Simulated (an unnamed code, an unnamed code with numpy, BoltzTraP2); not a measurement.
# Carriers in AgI, part 2 of 3

Wanted: the gap, valleys, effective masses and constant-relaxation-time transport of AgI.

unnamed code; DFT LDA, scalar-relativistic, plane waves, PAW.

So far, gap on the ground-state mesh (eV): step 2 (a first look on a coarse mesh) 1.06; step 3 (relaxing the atoms, k-mesh 6×6×6, smearing width 0.02 eV) 1.26.

## Step 5: Effective masses

Central differences along 13 directions give the curvature at each extremum. Two step lengths are used, which the caption names.

File input.yaml:

```yaml
crystal:
  lattice:
    - [4.58, 0.0, 0.0]
    - [0.0, 4.58, 0.0]
    - [0.0, 0.0, 6.0]
  atoms:
    - { symbol: Ag, position: [0.0, 0.0, 0.0] }
    - { symbol: Ag, position: [0.5, 0.5, 0.0] }
    - { symbol: I, position: [0.5, 0.0, 0.2790326551] }
    - { symbol: I, position: [0.0, 0.5, 0.7209673449] }
kpoints:
  mp_grid: { grid: [6, 6, 6] }
hamiltonian:
  xc: lda
scf:
  occupations: { method: gaussian, width: 0.01 }
  n_extra_bands: 10
output:
  eigenvalues: true
  eigenstates:
    kpoints:
      - [0.0, 0.0, 0.0]
      - [0.005831437, 0.0, 0.0]
      - [0.0, 0.005831437, 0.0]
      - [0.0, 0.0, 0.007639437]
      - [0.004123449, 0.004123449, 0.0]
      - [0.004123449, -0.004123449, 0.0]
      - [0.004123449, 0.0, 0.005401898]
      - [0.004123449, 0.0, -0.005401898]
      [... 98 more points cut here ...]
checkpoint:
  read: start.run
  write: ck
  compress: false
  write_wavefunctions: false
  write_every: 100000
```

On the command line:

```bash
dft run input.yaml --threads 2 --pin off --max-ram 5120MiB --backend cpu --events-out ev --progress --plain --runs-dir out
```

Numbers of over 12 decimals in the logs are rounded to 6 here.

Log:

```text
[...]
Crystal: 4 atoms, lattice volume = 125.858 Å³
Basis set: ecut = 420 eV, 2469 PW (Γ)
Bands: 46, of which v1, the nominal top of the filled ones, is band 36 counted from 1 (35 counted from 0)
Symmetry: 16 space group operations
[...]
k-points: 40 of 216
[...]
SCF iter   3: F=-29628.527286 eV  HF=-29628.527286 eV  |F-HF|=7.28e-12  |Δ(HF+E_count)|=  1.46e-11  Δρ=2.41e-7  dr2=6.60e-11  ethr=1.00e-12  ⟨swp⟩=1.0  Hψ=3840  notcnv=0
SCF 1 converged in 3 iterations: F = -29628.527286 eV  dr2 = 6.60e-11
[...]
SCF converged after 3 iterations
Free energy (F): -29628.527286 eV
[...]
Internal energy: -29628.527286 eV  (E = F + TS)
E sigma→0 (E₀):  -29628.527286 eV
Fermi energy:    8.172382 eV
[...]
--- Band table (eV; the first three rows and the last of 40) ---
  k-point 0: bands = [... 32 lower, 5.6102, 7.0630, 7.5401, 7.5401, 8.8046, 10.5815, 11.2020, 12.8744, ... 6 higher]
  k-point 1: bands = [... 32 lower, 5.6848, 6.8839, 7.4250, 7.4250, 9.2307, 10.6491, 11.2896, 13.0097, ... 6 higher]
  k-point 2: bands = [... 32 lower, 5.8703, 6.6604, 7.1633, 7.1633, 10.1120, 10.8300, 11.4098, 12.4520, ... 6 higher]
  k-point 39: bands = [... 32 lower, 5.1021, 5.1021, 5.7079, 5.7079, 12.2992, 12.2992, 12.6725, 12.6725, ... 6 higher]
```

The job ended after 14 s (2 threads of Arm Neoverse V2, shared host; peak memory 0.53 GiB; 28 s of CPU time).

This step gave:

```yaml
gap: 1.265 eV
least_direct_gap_at_the_extrema: 1.265 eV
```

Principal masses from central differences at 0.008 and 0.03 1/Å; none where several bands meet, where no mass tensor could be fitted or where the gap at the point is too small for a parabola. Band extrema:

```csv
band,point,k1,k2,k3,valleys in the zone,degeneracy,E - E_VBM (eV),direct gap there (eV),m1 (m_e),m2 (m_e),m3 (m_e),DOS mass of one valley (m_e),conductivity mass (m_e),non-parabolicity (1/eV)
conduction,Γ,0,0,0,1,1,1.265,1.265,0.179,0.179,0.235,0.196,0.195,-
valence,Γ,0,0,0,1,2,0,1.265,-,-,-,-,-,-
```

Cartesian directions of the cell. Directional masses, by row:

```csv
band,point,branch from the edge,offset from the edge (eV),m along 100 (m_e),m along 010 (m_e),m along 001 (m_e),m along 110 (m_e),m along 101 (m_e),m along 011 (m_e),m along 111 (m_e)
conduction,Γ,1,0,0.179,0.179,0.235,0.179,0.204,0.204,0.195
valence,Γ,1,0,2.31,2.31,0.95,0.988,1.35,1.35,0.973
valence,Γ,2,0,0.199,0.199,0.95,0.225,0.329,0.329,0.302
```

The band alignment (eV, zero at the valence-band maximum):

```csv
,energy (eV)
conduction Γ,1.26
valence Γ,0.00
valence Γ,0.00
```

The refined gap is 1.265 eV, within a few meV of the value on the ground-state mesh. Spin–orbit coupling is left out, and with these heavy atoms it can move the edges and change the masses.

## Step 6: Boltzmann transport at constant relaxation time

Boltzmann transport with one relaxation time: doping only moves the chemical potential, and τ drops out of the Seebeck and Hall coefficients.

This step: DFT LDA, scalar-relativistic, plane waves, PAW (unnamed code with numpy post-processing).

Numbers from this step:

* hole density-of-states mass at 300 K: 1.54 m_e, all valleys
* electron density-of-states mass at 300 K: 0.203 m_e, all valleys; rough where light
* gap used: 1.265 eV

Rigid bands, constant relaxation time; rows that the mesh does not resolve are left out; y agrees with x. Transport, by row, the first 40 of 46 rows:

```csv
T (K),"doping (cm^-3, + holes)",mu - E_VBM (eV),S x (uV/K),S z (uV/K),sigma/tau x (1/(Ω m s)),sigma/tau z (1/(Ω m s)),kappa_e/tau x (W/(m K s)),kappa_e/tau z (W/(m K s)),S² sigma/tau x (W/(m K² s)),S² sigma/tau z (W/(m K² s)),"R_H, B along z (cm³/C)",Lorenz number (1e-8 V²/K²),conductivity mass (m_e),minority/majority carriers,mean S with tau ~ 1/DOS (uV/K)
300,-1.00e21,2.282,-10.8,-9.5,5.06e19,5.01e19,3.76e14,3.66e14,5.94e9,4.57e9,-0.00569,2.46,0.558,2.20e-40,5
300,-3.00e20,1.85,-16.8,-20.4,2.37e19,2.17e19,1.74e14,1.57e14,6.70e9,9.05e9,-0.0207,2.43,0.367,1.30e-32,-0.9
300,-1.00e20,1.588,-31.8,-34.4,1.04e19,8.81e18,7.41e13,6.32e13,1.05e10,1.04e10,-0.0623,2.38,0.285,9.90e-28,-12.7
300,-3.00e19,1.421,-65.2,-66.5,3.72e18,3.02e18,2.52e13,2.06e13,1.58e10,1.34e10,-0.208,2.26,0.243,2.10e-24,-36.5
300,-3.00e18,1.282,-201.6,-202.6,4.20e17,3.35e17,2.43e12,1.96e12,1.71e10,1.38e10,-2.08,1.94,0.216,4.50e-21,-159
300,-1.00e18,1.247,-289.3,-290.4,1.42e17,1.13e17,7.96e11,6.39e11,1.19e10,9.54e9,-6.24,1.87,0.213,5.40e-20,-243.9
300,-1.00e17,1.184,-484.3,-485.6,1.43e16,1.14e16,7.88e10,6.31e10,3.36e9,2.68e9,-62.3,1.84,0.211,6.20e-18,-437.7
300,1.00e17,0.1595,745.3,730.7,3.40e15,2.72e15,1.88e10,1.48e10,1.89e9,1.45e9,87.7,1.84,0.889,6.30e-18,691.7
300,1.00e18,0.0998,547,532.5,3.40e16,2.72e16,1.88e11,1.48e11,1.02e10,7.70e9,8.75,1.84,0.889,6.20e-20,493.4
300,3.00e18,0.071,452.5,438.2,1.02e17,8.14e16,5.66e11,4.45e11,2.09e10,1.56e10,2.91,1.84,0.889,6.80e-21,399
300,1.00e19,0.0384,349.6,335.9,3.41e17,2.70e17,1.90e12,1.49e12,4.17e10,3.04e10,0.863,1.86,0.888,5.80e-22,296.3
300,3.00e19,0.006,257.4,245.3,1.03e18,7.99e17,5.85e12,4.54e12,6.81e10,4.80e10,0.279,1.9,0.888,5.50e-23,204.6
300,1.00e20,-0.0384,163.5,155.5,3.43e18,2.54e18,2.07e13,1.56e13,9.16e10,6.15e10,0.0774,2.02,0.899,3.00e-24,112
300,3.00e20,-0.0986,96.9,94.3,9.69e18,6.88e18,6.54e13,4.72e13,9.10e10,6.12e10,0.023,2.26,0.966,9.60e-26,47.1
300,1.00e21,-0.2012,64.4,64.7,2.73e19,1.93e19,2.10e14,1.46e14,1.13e11,8.06e10,0.00619,2.55,1.14,5.50e-28,9.1
600,-1.00e21,2.272,-24.5,-24.5,5.07e19,4.98e19,7.88e14,7.60e14,3.03e10,2.98e10,-0.00571,2.58,0.559,1.20e-20,13
600,-3.00e20,1.843,-34.6,-38.3,2.35e19,2.14e19,3.34e14,3.06e14,2.82e10,3.14e10,-0.0207,2.38,0.371,1.60e-16,-5.4
600,-1.00e20,1.579,-63.4,-67.1,1.02e19,8.65e18,1.37e14,1.18e14,4.08e10,3.90e10,-0.0628,2.26,0.292,8.00e-14,-28.1
600,-3.00e19,1.405,-120.4,-123.5,3.56e18,2.92e18,4.38e13,3.68e13,5.15e10,4.46e10,-0.21,2.07,0.253,7.80e-12,-75.8
600,-1.00e19,1.307,-194.5,-197.2,1.26e18,1.02e18,1.45e13,1.21e13,4.78e10,3.98e10,-0.63,1.93,0.238,1.60e-10,-144.7
600,-3.00e18,1.228,-289.6,-292.1,3.89e17,3.14e17,4.32e12,3.58e12,3.26e10,2.68e10,-2.1,1.86,0.232,2.40e-9,-237.6
600,-1.00e18,1.167,-381.6,-384,1.31e17,1.05e17,1.43e12,1.19e12,1.90e10,1.55e10,-6.3,1.84,0.23,2.30e-8,-328.8
600,-1.00e17,1.045,-578.8,-581.2,1.31e16,1.06e16,1.43e11,1.18e11,4.39e9,3.57e9,-62.9,1.83,0.23,2.40e-6,-525.7
600,1.00e17,0.377,850.9,842.4,3.15e15,2.31e15,4.12e10,2.95e10,2.28e9,1.64e9,74.1,2.17,0.982,2.40e-6,772.8
600,1.00e18,0.2578,652.5,644.1,3.15e16,2.31e16,4.11e11,2.94e11,1.34e10,9.57e9,7.41,2.16,0.982,2.40e-8,574.9
600,3.00e18,0.2008,558,549.7,9.45e16,6.92e16,1.23e12,8.83e11,2.94e10,2.09e10,2.47,2.16,0.983,2.70e-9,480.4
600,1.00e19,0.1378,454.9,446.7,3.14e17,2.30e17,4.12e12,2.94e12,6.51e10,4.59e10,0.737,2.17,0.984,2.40e-10,377.1
600,3.00e19,0.0787,361.9,354.1,9.40e17,6.85e17,1.24e13,8.84e12,1.23e11,8.59e10,0.244,2.19,0.989,2.50e-11,283.8
600,1.00e20,0.0089,264.3,257.6,3.09e18,2.22e18,4.18e13,2.94e13,2.16e11,1.48e11,0.071,2.24,1.01,2.00e-12,184.9
600,3.00e20,-0.067,186.4,181.6,8.88e18,6.29e18,1.26e14,8.70e13,3.09e11,2.07e11,0.0223,2.35,1.05,1.50e-13,103.7
600,1.00e21,-0.1771,127.8,122.5,2.67e19,1.85e19,3.93e14,2.60e14,4.36e11,2.78e11,0.00585,2.42,1.18,5.40e-15,41.5
900,-3.00e20,1.831,-52.5,-57.4,2.30e19,2.10e19,4.80e14,4.41e14,6.33e10,6.93e10,-0.0209,2.32,0.378,5.90e-11,-10.6
900,-1.00e20,1.562,-92.9,-98.1,9.79e18,8.42e18,1.88e14,1.65e14,8.45e10,8.10e10,-0.0634,2.14,0.302,5.70e-9,-46.1
900,-3.00e19,1.376,-163.8,-168.5,3.36e18,2.80e18,5.89e13,5.07e13,9.03e10,7.94e10,-0.212,1.97,0.266,2.10e-7,-110.8
900,-1.00e19,1.258,-245.9,-250.2,1.18e18,9.70e17,1.97e13,1.68e13,7.13e10,6.07e10,-0.635,1.88,0.254,2.90e-6,-190
900,-3.00e18,1.152,-344.6,-348.8,3.61e17,2.96e17,5.90e12,5.04e12,4.28e10,3.60e10,-2.12,1.84,0.249,3.70e-5,-287.6
900,-1.00e18,1.064,-437.7,-441.8,1.21e17,9.91e16,1.99e12,1.70e12,2.32e10,1.93e10,-6.35,1.85,0.248,3.50e-4,-380.4
900,-1.00e17,0.8861,-618.2,-624.3,1.26e16,1.03e16,5.08e11,3.87e11,4.83e9,4.03e9,-60.3,4.37,-,0.034,-574.5
900,1.00e17,0.623,694.2,653.6,3.36e15,2.42e15,1.21e12,9.57e11,1.62e9,1.03e9,19.8,41,-,0.034,-485.4
900,1.00e18,0.447,729.1,719.8,2.84e16,2.00e16,7.09e11,4.95e11,1.51e10,1.04e10,6.53,2.76,1.1,3.60e-4,573.9
```

Mean of the diagonal. Table of Seebeck coefficient by p-type doping:

```csv
p-type doping (cm^-3),300 K (μV/K),600 K (μV/K),900 K (μV/K)
1.0e17,740,848,681
1.0e18,542,650,726
3.0e18,448,555,634
1.0e19,345,452,531
3.0e19,253,359,438
1.0e20,161,262,338
3.0e20,96,185,253
1.0e21,64.5,126,175
```

Density of states against energy, zero at the valence-band maximum; read off at these points:

energy (eV), density of states (states/eV/cell) and a bar:
```
    -1.50       3.91 ##################
    -1.40       4.26 ####################
    -1.30       5.72 ###########################
    -1.28       5.91 ############################
    -1.22       5.87 ############################
    -1.20       5.45 ##########################
    -1.10       5.18 ########################
    -1.00       5.52 ##########################
    -0.92       6.39 ##############################
    -0.90       5.75 ###########################
    -0.80       5.44 ##########################
    -0.70       4.58 #####################
    -0.60       4.63 ######################
    -0.50       4.36 ####################
    -0.40       3.49 ################
    -0.30       2.41 ###########
    -0.20       1.16 #####
    -0.10       0.55 ###
     0.00       0.07 
     0.10       0.00 
     0.20       0.00 
     0.30       0.00 
     0.40       0.00 
     0.50       0.00 
     0.60       0.00 
     0.70       0.00 
     0.80       0.00 
     0.90       0.00 
     1.00       0.00 
     1.10       0.00 
     1.20       0.00 
     1.30       0.02 
     1.40       0.03 
     1.50       0.05 
     1.60       0.09 
     1.70       0.10 
     1.80       0.09 
     1.90       0.14 #
     2.00       0.16 #
     2.10       0.22 #
     2.20       0.26 #
     2.30       0.33 ##
     2.40       0.46 ##
     2.50       1.11 #####
     2.60       1.17 #####
     2.70       1.38 ######
```

The hot, lightly doped rows show conduction by both carriers. Its onset is set by the gap, which a semilocal level does not get right.

Settings: bands on 12×12×10 points, 1095 star functions (5 a point), sums on 72×72×55; no shift of the gap.

The thermal density-of-states mass of electrons, 0.20 mₑ, agrees with 0.20 mₑ from the curvature and the valley count.

## Step 7: BoltzTraP2

A public code on the same bands checks the own sums.

This step: DFT LDA, scalar-relativistic, plane waves, PAW; rigid bands, constant relaxation time (BoltzTraP2 26.3.1).

On the command line:

```bash
btp2 -vv -n 2 interpolate -m 5 -e -0.1 -E 0.1 boltztrap.boltztrap
btp2 -vv -n 2 integrate interpolation.bt2 300:1000:300
```

Log:

```text
[... loader messages cut ...]
INFO    │ successfully loaded a VASP calculation
INFO    │ Fermi energy: 0.300330
INFO    │ Number of independent second-order linear response tensors: 2
INFO    │ Nvalence (before BANDANA) = 72.0
INFO    │ BANDANA output
INFO    │ 30 0.159662 0.200856 True
INFO    │ 31 0.159662 0.220363 True
INFO    │ 32 0.187498 0.253215 True
INFO    │ 33 0.187498 0.259561 True
INFO    │ 34 0.209763 0.277092 True
INFO    │ 35 0.209763 0.277092 True
INFO    │ 36 0.323565 0.451988 True
INFO    │ 37 0.367932 0.451988 True
INFO    │ Nvalence (after BANDANA chops off low and high lying bands) = 12.0
INFO    │ there are 168 irreducible k points in the input
INFO    │ 840 irreducible k points have been requested
INFO    │ 16 unique rotations
INFO    │ 13440 total k points in the sphere
INFO    │ 1037 irreducible k points have been generated
INFO    │ the interpolation took 0.0884 s
INFO    │ about to save the results to <dir>
INFO    │ saving the results took 0.0383 s
INFO    │ successfully loaded a BT2 calculation
INFO    │ Fermi energy: 0.300330
INFO    │ sucessfully loaded interpolation.bt2
INFO    │ rebuilding the bands took 0.172 s
INFO    │ computing the DOS took 0.104 s
INFO    │ smoothing the DOS took 0.000555 s
INFO    │ Temperatures: [300. 600. 900.]
INFO    │ Fermi level from DFT: 0.300330
INFO    │ Refined Fermi level: 0.300334
INFO    │ Intrinsic chemical potential for each T: [0.30033425 0.30033425 0.30033425]
INFO    │ Chemical potentials: [0.18602178 0.1864961  0.18697043 0.18744476 0.18791908 0.18839341
INFO    │  ...
INFO    │ computing the FD moments took 0.119 s
INFO    │ trace output file: interpolation.trace
INFO    │ conductivity/seebeck output file: interpolation.condtens
INFO    │ Hall coefficient output file: interpolation.halltens
INFO    │ JSON output file: interpolation.btj
```

Run time: 3.4 s. Hardware: 2 threads; peak memory 0.65 GiB; 3.6 s of CPU time.

(Continued in part 3 of 3.)

[Launcher and loader lines and one remark on files are left out of these logs.]

[Logs are printed without paths, hosts, clocks, repeated set-up lines and the standing remarks that a program may print on its own settings, such as how far it seeks lower states.]

[Hosts, paths, dates, database ids (printed as entryN), source tags and the programs' standing remarks are cut or masked in the printed files.]
